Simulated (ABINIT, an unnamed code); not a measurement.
# NaCl (Fm-3m): G0W0 on several meshes in ABINIT, part 2 of 2

Wanted: mesh dependence of G0W0 for NaCl (Fm-3m).

ABINIT 10.8.3.22 (patched build); PBE and many-body steps on it, plane waves. Known limits of the many-body steps: not at the basis limit; coarse k mesh.

So far. Step 4 (4×4×4): The gap on the mesh goes from 5.15 eV to 7.92 eV, a correction of +2.77 eV. Step 5 (Empty states on the mesh, 2×2×2 mesh, 41 bands): On this mesh the gap is 5.150 eV.

The database entry behind the starting cell differs from later determinations by our own check (an axis about 0.4 % short against later determinations), so it need not match the best structure at ambient conditions.

## Step 6: Screening, 2×2×2 mesh, 37 bands, screening to 114.3 eV

This step: RPA screening on PBE, plane waves, norm-conserving pseudopotentials.

run.abi

```
acell 3*1.0 Angstrom
rprim 
  0.000000000000 2.810000000000 2.810000000000
  2.810000000000 0.000000000000 2.810000000000
  2.810000000000 2.810000000000 0.000000000000
ntypat 2
znucl 11 17
natom 2
typat 1 2
xred 
  0.000000000000 0.000000000000 0.000000000000
  0.500000000000 0.500000000000 0.500000000000
pp_dirpath "pseudos"
pseudos "Na.upf, Cl.upf"
ecut 38
ngkpt 2 2 2
nshiftk 1
shiftk 0 0 0
kptopt 1
chksymbreak 0
istwfk *1
occopt 1
irdwfk 1
optdriver 3
nband 37
ecuteps 4.2
inclvkb 2
awtr 1
symchi 1
indata_prefix "in"
outdata_prefix "out"
tmpdata_prefix "tmp"
```

Run with:

```sh
> abinit run.abi > log
```

Numbers of over 12 decimals in the logs are rounded to 6 here.

The log of the run:

```text
.Version 10.8.3.22 of ABINIT. v10.8.2 released Aug 2026.

 Symmetries : space group Fm -3 m (#225); Bravais cF (face-center cubic)
[... echo of the input left out ...]
== DATASET  1 ==================================================================
-   mpi_nproc: 1, omp_nthreads: -1 (-1 if OMP is not activated)

--- !DatasetInfo
iteration_state: {dtset: 1, }
dimensions: {natom: 2, nkpt: 3, mband: 37, nsppol: 1, nspinor: 1, nspden: 1, mpw: 3383, }
cutoff_energies: {ecut:  38.0, pawecutdg:  -1.0, }
electrons: {nelect:   1.60000000E+01, charge:   0.00000000E+00, occopt:   1.00000000E+00, tsmear:   1.00000000E-02, }

 SCREENING: Calculation of the susceptibility and dielectric matrices

 Based on a program developped by R.W. Godby, V. Olevano, G. Onida, and L. Reining.
 Incorporated in ABINIT by V. Olevano, G.-M. Rignanese, and M. Torrent.
.Using double precision arithmetic ; gwpc =  8

[... cell and pseudopotentials left out ...]
--------------------------------------------------------------------------------

 ==== K-mesh for the wavefunctions ====
 Number of points in the irreducible wedge :     3
[... list of points left out ...]
 Together with 48 symmetry operations and time-reversal symmetry
 yields     8 points in the full Brillouin Zone.

 ==== Q-mesh for the screening function ====
 Number of points in the irreducible wedge :     3
[... list of points left out ...]
 Together with 48 symmetry operations and time-reversal symmetry
 yields     8 points in the full Brillouin Zone.

 setmesh: FFT mesh size selected  =    27x   27x   27
          total number of points  =        19683

 vcoul_init : cutoff-mode = AUXILIARY_FUNCTION
 q-points for optical limit:   1
     1)      0.000010    0.000020    0.000030

- screening: taking advantage of time-reversal symmetry
- Maximum band index for partially occupied states nbvw = 8
- Remaining bands to be divided among processors   nbcw = 29
- Number of bands treated by each node ~29

 Number of electrons calculated from density =   16.0000; Expected =   16.0000
 average of density, n =  0.053429
 r_s =    1.6471
 omega_plasma =   22.2968 [eV]

 calculating chi0 at frequencies [eV] :
  1    0.000000E+00    0.000000E+00
  2    0.000000E+00    2.229681E+01

--------------------------------------------------------------------------------
  q-point number  1        q = ( 0.000000, 0.000000, 0.000000) [r.l.u.]
--------------------------------------------------------------------------------
[... chi0 elements left out ...]
 For q-point:  0.000010 0.000020 0.000030
  dielectric constant =   2.9770
  dielectric constant without local fields =   3.4503

  Average fulfillment of the sum rule on Im[epsilon] for q-point    1 :     35.57  [%]
[... wings left out ...]
  q-point number  2        q = ( 0.500000, 0.000000, 0.000000) [r.l.u.]
--------------------------------------------------------------------------------
[... chi0 elements left out ...]
  Average fulfillment of the sum rule on Im[epsilon] for q-point    2 :     43.92  [%]

 [... 1 further q-points ...]
```

Numbers from this step:

* ε∞ with local fields, on this mesh, along the program's q direction: 2.977
* the same without local fields: 3.450
* plasma frequency: 22.30 eV
* plane waves in the screening matrix: 113

## Step 7: 2×2×2

This step: G0W0 on PBE, plane waves, norm-conserving pseudopotentials.

run.abi: that of step 6 with these lines changed.

```diff
@@ -23,8 +23,15 @@
 irdwfk 1
-optdriver 3
+optdriver 4
 nband 37
+gwcalctyp 0
+ecutsigx 38
+symsigma 1
+nkptgw 1
+kptgw 
+  0.0000000000 0.0000000000 0.0000000000
+bdgw 
+  6 12
 ecuteps 4.2
-inclvkb 2
-awtr 1
-symchi 1
+irdscr 1
+ppmodel 1
 indata_prefix "in"
```

Run with:

```sh
> abinit run.abi > log
```

The log of the run:

```text
.Version 10.8.3.22 of ABINIT. v10.8.2 released Aug 2026.

 Symmetries : space group Fm -3 m (#225); Bravais cF (face-center cubic)
[... echo of the input left out ...]
== DATASET  1 ==================================================================
-   mpi_nproc: 1, omp_nthreads: -1 (-1 if OMP is not activated)

--- !DatasetInfo
iteration_state: {dtset: 1, }
dimensions: {natom: 2, nkpt: 3, mband: 37, nsppol: 1, nspinor: 1, nspden: 1, mpw: 3383, }
cutoff_energies: {ecut:  38.0, pawecutdg:  -1.0, }
electrons: {nelect:   1.60000000E+01, charge:   0.00000000E+00, occopt:   1.00000000E+00, tsmear:   1.00000000E-02, }

 SIGMA: Calculation of the GW corrections

 Based on a program developped by R.W. Godby, V. Olevano, G. Onida, and L. Reining.
 Incorporated in ABINIT by V. Olevano, G.-M. Rignanese, and M. Torrent.
.Using double precision arithmetic ; gwpc =  8

[... cell and pseudopotentials left out ...]
--------------------------------------------------------------------------------

 ==== K-mesh for the wavefunctions ====
 Number of points in the irreducible wedge :     3
[... list of points left out ...]
 Together with 48 symmetry operations and time-reversal symmetry
 yields     8 points in the full Brillouin Zone.

 ==== Q-mesh for screening function ====
 Number of points in the irreducible wedge :     3
[... list of points left out ...]
 Together with 48 symmetry operations and time-reversal symmetry
 yields     8 points in the full Brillouin Zone.

 vcoul_init : cutoff-mode = AUXILIARY_FUNCTION
 q-points for optical limit:   1
     1)      0.000010    0.000020    0.000030
 setmesh: FFT mesh size selected  =    45x   45x   45
          total number of points  =        91125

 Number of electrons calculated from density =   16.0000; Expected =   16.0000
[...]
number of q-points in BZ                            8
 number of frequencies for dSigma/dE                 9
 frequency step for dSigma/dE [eV]                0.25
 number of omega for Sigma on real axis              0
 max omega for Sigma on real axis  [eV]           0.00
 zcut for avoiding poles [eV]                     0.10

 EPSILON^-1 parameters (SCR file):
 dimension of the eps^-1 matrix on file            113
 dimension of the eps^-1 matrix used               113
 number of plane-waves for wavefunctions          3383
 number of bands                                    37
 number of q-points in IBZ                           3
 number of frequencies                               2
 number of real frequencies                          1
 number of imag frequencies                          1

 matrix elements of self-energy operator (all in [eV])

 Perturbative Calculation

--- !SelfEnergy_ee
iteration_state: {dtset: 1, }
kpoint     : [   0.000,    0.000,    0.000, ]
spin       : 1
KS_gap     :    5.150
QP_gap     :    7.608
Delta_QP_KS:    2.459
data: !SigmaeeData |
     Band     E0 <VxcDFT>   SigX SigC(E0)      Z dSigC/dE  Sig(E)    E-E0       E
        6  -0.539 -14.531 -18.517   2.480   0.818  -0.222 -15.763  -1.233  -1.771
        7  -0.539 -14.531 -18.517   2.480   0.818  -0.222 -15.763  -1.233  -1.771
        8  -0.539 -14.531 -18.517   2.480   0.818  -0.222 -15.763  -1.233  -1.771
        9   4.611  -8.072  -3.748  -2.900   0.861  -0.161  -6.846   1.226   5.837
       10  10.523  -8.308  -3.446  -2.853   0.858  -0.166  -6.584   1.724  12.247
       11  10.523  -8.308  -3.446  -2.853   0.858  -0.166  -6.584   1.724  12.247
       12  10.523  -8.308  -3.446  -2.853   0.858  -0.166  -6.584   1.724  12.247

== END DATASET(S) ==============================================================
================================================================================

 -outvars: echo values of variables after computation  --------
           etotal      0.0000000000E+00
            nband          37
             nkpt           3
          spgroup         225
 [... the other variables as echoed above ...]

 Calculation completed.
```

This step gave:

```
G0W0 gap on the points computed              : 7.608 eV
starting gap on the mesh                     : 5.150 eV
k of the valence top                         : 0, 0, 0
k of the conduction bottom                   : 0, 0, 0
Z at the valence top                         : 0.818
Z at the conduction bottom                   : 0.861
least direct G0W0 gap on the computed points : 7.608 eV
```

Against G0W0 in ABINIT (4×4×4 mesh, 37 bands, screening to 114.3 eV, Godby-Needs plasmon pole), the gap moves by −0.309 eV.

## Step 8: The runs together

```
  run   mesh  bands  screening cutoff (eV)  DFT gap (eV)  gap on the mesh (eV)  direct (eV)  ε∞ used
4×4×4  4×4×4     37                  114.3         5.150                 7.917        7.917     2.36
2×2×2  2×2×2     37                  114.3         5.150                 7.608        7.608     2.98
```

## Step 9: Outcome

```yaml
4x4x4: 7.917 eV
2x2x2: 7.608 eV
known_limits: not at the basis limit; coarse k mesh
```

What this shows: 2×2×2: −0.309 eV against 4×4×4. Bands and cutoff are finite, so the gap is not at the basis limit. The miss can reach some tenths of an eV and take either sign; the mesh is an error of its own. In the G0W0 runs levels were corrected at 1 k point alone, so a gap called «on the mesh» is the least over those, and an edge elsewhere would be missed. The 4×4×4 mesh is coarse for this cell, which bears on the long-range parts of exchange and screening.

[Paths, hosts, dates, memory and timing lines, banners, echoed tables and standing remarks are left out of the program output.]

[Logs are printed without paths, hosts, clocks, repeated set-up lines and the standing remarks that a program may print on its own settings, such as how far it seeks lower states.]

[Runs of the session that timed out or met a known fault of the program may be left out.]

[Hosts, paths, dates, database ids (printed as entryN), source tags and the programs' standing remarks are cut or masked in the printed files.]

[G0W0 gaps are taken among the corrected bands and points alone; a level outside them can change the order at an edge.]

[Where the unnamed code stands beside ABINIT at settings called matched, ABINIT's density can come from a denser mesh and the files from another edition; pairs whose starting gaps differed by over 0.03 eV were left out, so agreement reads better than it is.]
